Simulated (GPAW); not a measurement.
P2Ru (Pnnm), treated twice.

```xyz
6
Lattice="5.1169 0.0000 0.0000 0.0000 5.8915 0.0000 0.0000 0.0000 2.8709" Properties=species:S:1:pos:R:3 pbc="T T T"
P     0.8274    2.1958    0.0000
P     4.2895    3.6957    0.0000
P     3.3859    0.7500    1.4354
P     1.7310    5.1415    1.4354
Ru    0.0000    0.0000    0.0000
Ru    2.5585    2.9457    1.4354
```

The cell and positions come from the Crystallography Open Database and are kept as given unless a step says otherwise.

The first (GPAW, G0W0 on LDA, PAW, 4×4×6 mesh, 102 bands, screening to 65 eV, Godby-Needs plasmon pole) moved the gap on the mesh from 0.53 eV to 0.75 eV.

What gap does the second give (GPAW, G0W0 on LDA, PAW, 4×4×6 mesh, 102 bands, screening to 65 eV, multipole)?

0.75 eV, that is +0.003 eV from the first. These two treatments agree here; that need not hold for other pole counts or grids.

These stock PAW sets were not made for GW.

The 4×4×6 mesh is coarse for this cell, which bears on the long-range parts of exchange and screening.

Measured cost of this study's runs, whether or not they are used above (GPAW, LDA, P2Ru, 6 atoms, k-mesh 4×4×6, cutoff 450 eV), all on 8 MPI ranks of Arm Neoverse V2, shared host:

| run | bands | screening cutoff | frequencies | wall time |
| --- | --- | --- | --- | --- |
| states at fixed density | 112 | – | – | 36 s |
| G0W0 | 102 | 65 eV | plasmon pole | 2.8 min |
| G0W0 | 102 | 65 eV | – | 3.4 min |

Each time is that of one step. Some steps read the files of earlier runs, which need not all be listed here.

[Paths, hosts, dates, memory and timing lines, banners, echoed tables and standing remarks are left out of the program output.]

[Logs are printed without paths, hosts, clocks, repeated set-up lines and the standing remarks that a program may print on its own settings, such as how far it seeks lower states.]

[Runs of the session that timed out or met a known fault of the program may be left out.]

[Hosts, paths, dates, database ids (printed as entryN), source tags and the programs' standing remarks are cut or masked in the printed files.]
